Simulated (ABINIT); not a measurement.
**Ca2Sn (Fm-3m): a self-consistent loop beyond G0W0, cycle by cycle**

Aim: iterate the self-energy on Ca2Sn (Fm-3m) and follow the gap from cycle to cycle.

Main program and level: ABINIT 10.8.3; PBEsol and many-body steps on it, plane waves.

Report form: the programs' logs are mostly left out.

### 1. Set-up

It takes space group Fm-3m (No. 225, cubic). The conventional cell has a = 7.561 Å, b = 7.561 Å, c = 7.561 Å, α = 90.00°, β = 90.00°, γ = 90.00°. Nearest to Ca lie 4 Sn at 3.27 Å. Nearest to Sn lie 8 Ca at 3.27 Å. Farther neighbours are not listed.

The cell and positions are those that the Materials Project relaxed with its own functionals (PBE, PBE+U or r2SCAN), kept fixed.

### 2. Empty states on the mesh, 2×2×2 mesh, 67 bands

This step: ABINIT 10.8.3; DFT, PBEsol, plane waves, norm-conserving pseudopotentials.

The sums over transitions need many empty states on a uniform mesh; this step solves for them.

The input, run.abi:

```
acell 3*1.0 Angstrom
rprim 
  0.000000000000 3.780530860000 3.780530860000
  3.780530860000 0.000000000000 3.780530860000
  3.780530860000 3.780530860000 0.000000000000
ntypat 2
znucl 20 50
natom 3
typat 1 1 2
xred 
  0.750000000000 0.750000000000 0.750000000000
  0.250000000000 0.250000000000 0.250000000000
  0.000000000000 0.000000000000 0.000000000000
pp_dirpath "pseudos"
pseudos "Ca.upf, Sn.upf"
ecut 32
ngkpt 2 2 2
nshiftk 1
shiftk 0 0 0
kptopt 1
chksymbreak 0
iscf -2
irdden 1
istwfk *1
nband 67
nbdbuf 6
tolwfr 1e-09
nstep 60
prtvol 0
indata_prefix "in"
outdata_prefix "out"
tmpdata_prefix "tmp"
```

Started as:

```bash
> OMP_NUM_THREADS=1 mpirun -n 4 abinit run.abi > log
```

It took 11 s on 4 MPI ranks of Arm Neoverse V2, shared host; peak memory 0.33 GiB.

This step gave:

| Property | Result |
| --- | --- |
| gap | 0.6313 eV |
| k of the valence top | 0.5, 0, 0 |
| k of the conduction bottom | 0.5, 0.5, 0 |
| least direct gap | 0.6953 eV |
| k points computed | 3 |
| lowest point of the top converged band, above the valence top | 23.24 eV |

On this mesh the gap is 0.631 eV.

The density comes from a self-consistent run that is not shown.

### 3. Screening, 2×2×2 mesh, 61 bands, screening to 87.1 eV

The RPA dielectric matrix is built and inverted for each q.

This step: RPA screening on PBEsol, plane waves, norm-conserving pseudopotentials.

Edit run.abi of step 2 so:

```diff
@@ -21,10 +21,11 @@
 chksymbreak 0
-iscf -2
-irdden 1
 istwfk *1
-nband 67
-nbdbuf 6
-tolwfr 1e-09
-nstep 60
-prtvol 0
+occopt 1
+irdwfk 1
+optdriver 3
+nband 61
+ecuteps 3.2
+inclvkb 2
+awtr 1
+symchi 1
 indata_prefix "in"
```

It took 5.1 s on 4 MPI ranks; peak memory 0.62 GiB; 20 s of CPU time.

Numbers from this step:

```
ε∞ with local fields, on this mesh, along the program's q direction : 46.72
the same without local fields                                       : 60.38
plasma frequency                                                    : 20.83 eV
plane waves in the screening matrix                                 : 181
```

Local fields lower ε∞ by 23 %. On a Γ-centred mesh this coarse the value itself is usually too large, while a short band sum pulls it down.

### 4. G0W0

The self-energy is evaluated for the states that the input lists, and the levels follow from it, in one-shot runs by the linearised quasiparticle equation.

This step: G0W0 on PBEsol, plane waves, norm-conserving pseudopotentials.

Edit run.abi of step 3 so:

```diff
@@ -24,8 +24,19 @@
 irdwfk 1
-optdriver 3
+optdriver 4
 nband 61
+gwcalctyp 0
+ecutsigx 32
+symsigma 1
+nkptgw 3
+kptgw 
+  0.5000000000 0.0000000000 0.0000000000
+  0.5000000000 0.5000000000 0.0000000000
+  0.0000000000 0.0000000000 0.0000000000
+bdgw 
+  16 19
+  16 19
+  15 20
 ecuteps 3.2
-inclvkb 2
-awtr 1
-symchi 1
+irdscr 1
+ppmodel 1
 indata_prefix "in"
```

The job ended after 4.5 s (4 MPI ranks; peak memory 0.81 GiB).

Numbers from this step:

| Item | Value |
| --- | --- |
| G0W0 gap on the points computed | 1.064 eV |
| starting gap on the mesh | 0.6313 eV |
| k of the valence top | 0.5, 0, 0 |
| k of the conduction bottom | 0.5, 0.5, 0 |
| Z at the valence top | 0.778 |
| Z at the conduction bottom | 0.782 |
| least direct G0W0 gap on the computed points | 1.346 eV |

The gap on the mesh goes from 0.63 eV to 1.06 eV, a correction of +0.43 eV.

### 5. Self-consistent COHSEX, cycle 1

This step: self-consistent COHSEX on PBEsol, plane waves, norm-conserving pseudopotentials.

Edit run.abi of step 4 so:

```diff
@@ -26,17 +26,16 @@
 nband 61
-gwcalctyp 0
+gwcalctyp 27
 ecutsigx 32
-symsigma 1
+symsigma 0
 nkptgw 3
 kptgw 
+  0.0000000000 0.0000000000 0.0000000000
   0.5000000000 0.0000000000 0.0000000000
   0.5000000000 0.5000000000 0.0000000000
-  0.0000000000 0.0000000000 0.0000000000
 bdgw 
-  16 19
-  16 19
-  15 20
+  14 26
+  14 26
+  14 26
 ecuteps 3.2
 irdscr 1
-ppmodel 1
 indata_prefix "in"
```

Wall time 7.4 s (4 MPI ranks); peak memory 1.2 GiB; 29 s of CPU time.

This step gave:

| Quantity | Value |
| --- | --- |
| quasiparticle gap on the points computed | 1.519 eV |
| gap of the density functional on the mesh | 0.6313 eV |
| k of the valence top | 0.5, 0, 0 |
| k of the conduction bottom | 0.5, 0.5, 0 |
| Z at the valence top | 1 |
| Z at the conduction bottom | 1 |
| least direct quasiparticle gap on the computed points | 1.768 eV |

Against G0W0 in ABINIT (2×2×2 mesh, 61 bands, screening to 87.1 eV, Godby-Needs plasmon pole), the gap moves by +0.455 eV.

### 6. Screening, 2×2×2 mesh, 61 bands, screening to 87.1 eV

This step: RPA screening on PBEsol, plane waves, norm-conserving pseudopotentials.

Edit run.abi of step 5 so:

```diff
@@ -24,18 +24,15 @@
 irdwfk 1
-optdriver 4
+optdriver 3
 nband 61
+ecuteps 3.2
+inclvkb 2
+awtr 1
+symchi 1
 gwcalctyp 27
-ecutsigx 32
-symsigma 0
-nkptgw 3
-kptgw 
-  0.0000000000 0.0000000000 0.0000000000
-  0.5000000000 0.0000000000 0.0000000000
-  0.5000000000 0.5000000000 0.0000000000
-bdgw 
-  14 26
-  14 26
-  14 26
-ecuteps 3.2
-irdscr 1
+nfreqre 1
+nfreqim 0
+mbpt_sciss 0.851 eV
+nqptdm 1
+qptdm 
+  0 0 0
 indata_prefix "in"
```

Run time: 4.2 s. Hardware: 4 MPI ranks; peak memory 0.62 GiB; 17 s of CPU time.

This step gave:

```
ε∞ with local fields, on this mesh, along the program's q direction : 28.76
the same without local fields                                       : 34.45
plasma frequency                                                    : 20.83 eV
plane waves in the screening matrix                                 : 181
```

This screening uses the functional's bands under a rigid shift, the mean opening of the cycle before.

### 7. Screening, 2×2×2 mesh, 61 bands, screening to 87.1 eV

This step: RPA screening on PBEsol from quasiparticle energies and orbitals, plane waves, norm-conserving pseudopotentials.

Edit run.abi of step 6 so:

```diff
@@ -33,6 +33,7 @@
 nfreqim 0
-mbpt_sciss 0.851 eV
-nqptdm 1
+irdqps 1
+nqptdm 2
 qptdm 
-  0 0 0
+  0.5000000000 0.0000000000 0.0000000000
+  0.5000000000 0.5000000000 0.0000000000
 indata_prefix "in"
```

The input, mrgscr.stdin:

```
2
merged
q0_SCR
out_SCR
1
```

Started as:

```bash
> OMP_NUM_THREADS=1 mpirun -n 4 abinit run.abi > log; mrgscr < mrgscr.stdin
```

Wall time 3.2 s (4 MPI ranks); peak memory 0.64 GiB; 13 s of CPU time.

This step gave:

* plasma frequency: 20.83 eV
* plane waves in the screening matrix: 181

This screening reads the quasiparticle levels of the cycle before.

### 8. Self-consistent COHSEX, cycle 2

The corrected levels of the last cycle go back in.

This step: self-consistent COHSEX on PBEsol, plane waves, norm-conserving pseudopotentials.

Edit run.abi of step 7 so:

```diff
@@ -24,16 +24,19 @@
 irdwfk 1
-optdriver 3
+optdriver 4
 nband 61
-ecuteps 3.2
-inclvkb 2
-awtr 1
-symchi 1
 gwcalctyp 27
-nfreqre 1
-nfreqim 0
-irdqps 1
-nqptdm 2
-qptdm 
+ecutsigx 32
+symsigma 0
+nkptgw 3
+kptgw 
+  0.0000000000 0.0000000000 0.0000000000
   0.5000000000 0.0000000000 0.0000000000
   0.5000000000 0.5000000000 0.0000000000
+bdgw 
+  14 26
+  14 26
+  14 26
+ecuteps 3.2
+irdscr 1
+irdqps 1
 indata_prefix "in"
```

Started as:

```bash
> OMP_NUM_THREADS=1 mpirun -n 4 abinit run.abi > log
```

Wall time 7.5 s (4 MPI ranks); peak memory 1.2 GiB; 30 s of CPU time.

This step gave:

| Quantity | Value |
| --- | --- |
| quasiparticle gap on the points computed | 1.638 eV |
| gap of the density functional on the mesh | 0.6313 eV |
| k of the valence top | 0.5, 0, 0 |
| k of the conduction bottom | 0.5, 0.5, 0 |
| least direct quasiparticle gap on the computed points | 1.901 eV |

Against the cycle before, the gap moves by +0.119 eV.

### 9. Screening, 2×2×2 mesh, 61 bands, screening to 87.1 eV

This step: RPA screening on PBEsol, plane waves, norm-conserving pseudopotentials.

Edit run.abi of step 8 so:

```diff
@@ -24,19 +24,15 @@
 irdwfk 1
-optdriver 4
+optdriver 3
 nband 61
+ecuteps 3.2
+inclvkb 2
+awtr 1
+symchi 1
 gwcalctyp 27
-ecutsigx 32
-symsigma 0
-nkptgw 3
-kptgw 
-  0.0000000000 0.0000000000 0.0000000000
-  0.5000000000 0.0000000000 0.0000000000
-  0.5000000000 0.5000000000 0.0000000000
-bdgw 
-  14 26
-  14 26
-  14 26
-ecuteps 3.2
-irdscr 1
-irdqps 1
+nfreqre 1
+nfreqim 0
+mbpt_sciss 0.991 eV
+nqptdm 1
+qptdm 
+  0 0 0
 indata_prefix "in"
```

It took 4.2 s on 4 MPI ranks; peak memory 0.62 GiB.

Numbers from this step:

| Item | Value |
| --- | --- |
| ε∞ with local fields, on this mesh, along the program's q direction | 27.22 |
| the same without local fields | 32.38 |
| plasma frequency | 20.83 eV |
| plane waves in the screening matrix | 181 |

This screening uses the functional's bands under a rigid shift, the mean opening of the cycle before.

### 10. Screening, 2×2×2 mesh, 61 bands, screening to 87.1 eV

This step: RPA screening on PBEsol from quasiparticle energies and orbitals, plane waves, norm-conserving pseudopotentials.

Edit run.abi of step 9 so:

```diff
@@ -33,6 +33,7 @@
 nfreqim 0
-mbpt_sciss 0.991 eV
-nqptdm 1
+irdqps 1
+nqptdm 2
 qptdm 
-  0 0 0
+  0.5000000000 0.0000000000 0.0000000000
+  0.5000000000 0.5000000000 0.0000000000
 indata_prefix "in"
```

mrgscr.stdin is that of step 7.

Started as:

```bash
> OMP_NUM_THREADS=1 mpirun -n 4 abinit run.abi > log; mrgscr < mrgscr.stdin
```

The job ended after 3.2 s (4 MPI ranks; peak memory 0.64 GiB; 13 s of CPU time).

This step gave:

* plasma frequency: 20.83 eV
* plane waves in the screening matrix: 181

This screening reads the quasiparticle levels of the cycle before.

### 11. Self-consistent COHSEX, cycle 3

This step: self-consistent COHSEX on PBEsol, plane waves, norm-conserving pseudopotentials.

Edit run.abi of step 10 so:

```diff
@@ -24,16 +24,19 @@
 irdwfk 1
-optdriver 3
+optdriver 4
 nband 61
-ecuteps 3.2
-inclvkb 2
-awtr 1
-symchi 1
 gwcalctyp 27
-nfreqre 1
-nfreqim 0
-irdqps 1
-nqptdm 2
-qptdm 
+ecutsigx 32
+symsigma 0
+nkptgw 3
+kptgw 
+  0.0000000000 0.0000000000 0.0000000000
   0.5000000000 0.0000000000 0.0000000000
   0.5000000000 0.5000000000 0.0000000000
+bdgw 
+  14 26
+  14 26
+  14 26
+ecuteps 3.2
+irdscr 1
+irdqps 1
 indata_prefix "in"
```

Started as:

```bash
> OMP_NUM_THREADS=1 mpirun -n 4 abinit run.abi > log
```

Wall time 7.6 s (4 MPI ranks); peak memory 1.2 GiB; 30 s of CPU time.

Numbers from this step:

- quasiparticle gap on the points computed: 1.643 eV
- gap of the density functional on the mesh: 0.6313 eV
- k of the valence top: 0.5, 0, 0
- k of the conduction bottom: 0.5, 0.5, 0
- least direct quasiparticle gap on the computed points: 1.906 eV

Against the cycle before, the gap moves by +0.005 eV.

### 12. The runs together

Times are wall times on 4 MPI ranks of Arm Neoverse V2, shared host, good to a factor of about two. A run's time includes the screening step that it read.

```csv
run,mesh,bands,screening cutoff (eV),DFT gap (eV),gap on the mesh (eV),direct (eV),ε∞ used,time
G0W0,2×2×2,61,87.1,0.631,1.064,1.346,46.72,9.6 s
"self-consistent COHSEX, cycle 1",2×2×2,61,87.1,0.631,1.519,1.768,46.72,13 s
"self-consistent COHSEX, cycle 2",2×2×2,61,87.1,0.631,1.638,1.901,28.76,15 s
"self-consistent COHSEX, cycle 3",2×2×2,61,87.1,0.631,1.643,1.906,27.22,15 s
```

### 13. Outcome

```yaml
g0w0: 1.064 eV
self_consistent_cohsex_cycle_1: 1.519 eV
self_consistent_cohsex_cycle_2: 1.638 eV
self_consistent_cohsex_cycle_3: 1.643 eV
known_limits: not at the basis limit; exchange with frozen shells missing; mesh may overstate the screening; no spin-orbit coupling; coarse k mesh
```

**Reading.** Only the bands that the input lists are updated; the others, empty or deep, keep the functional's energies or take a rigid shift. Self-consistent COHSEX ends at 1.64 eV, +0.58 eV from G0W0, after 3 cycles that took 37 s beside the first screening; the last moved the gap by 0.005 eV. Bands and cutoff are finite, so the gap is not at the basis limit. The miss can reach some tenths of an eV and take either sign; the mesh is an error of its own. The 2×2×2 mesh is coarse for this cell, which bears on the long-range parts of exchange and screening. The norm-conserving file of at least one element keeps a d shell over frozen s and p shells of the same row. Exchange with those shells is missing from the self-energy, an error of 0.3 to 0.9 eV in cases checked, whose sign depends on which edge lies on those atoms. The RPA ε∞ on this mesh reaches over 25; with a narrow direct gap a coarse mesh can overstate it, and the correction is then too small. In the updated screening the q = 0 part is built from Kohn-Sham bands under a rigid shift, the other q from the quasiparticle levels. The many-body steps are scalar-relativistic: spin-orbit coupling is not in them.

[Paths, hosts, dates, memory and timing lines, banners, echoed tables and standing remarks are left out of the program output.]

[Logs are printed without paths, hosts, clocks, repeated set-up lines and the standing remarks that a program may print on its own settings, such as how far it seeks lower states.]

[Runs of the session that timed out or met a known fault of the program may be left out.]

[Hosts, paths, dates, database ids (printed as entryN), source tags and the programs' standing remarks are cut or masked in the printed files.]

[G0W0 gaps are taken among the corrected bands and points alone; a level outside them can change the order at an edge.]

[Where the unnamed code stands beside ABINIT at settings called matched, ABINIT's density can come from a denser mesh and the files from another edition; pairs whose starting gaps differed by over 0.03 eV were left out, so agreement reads better than it is.]
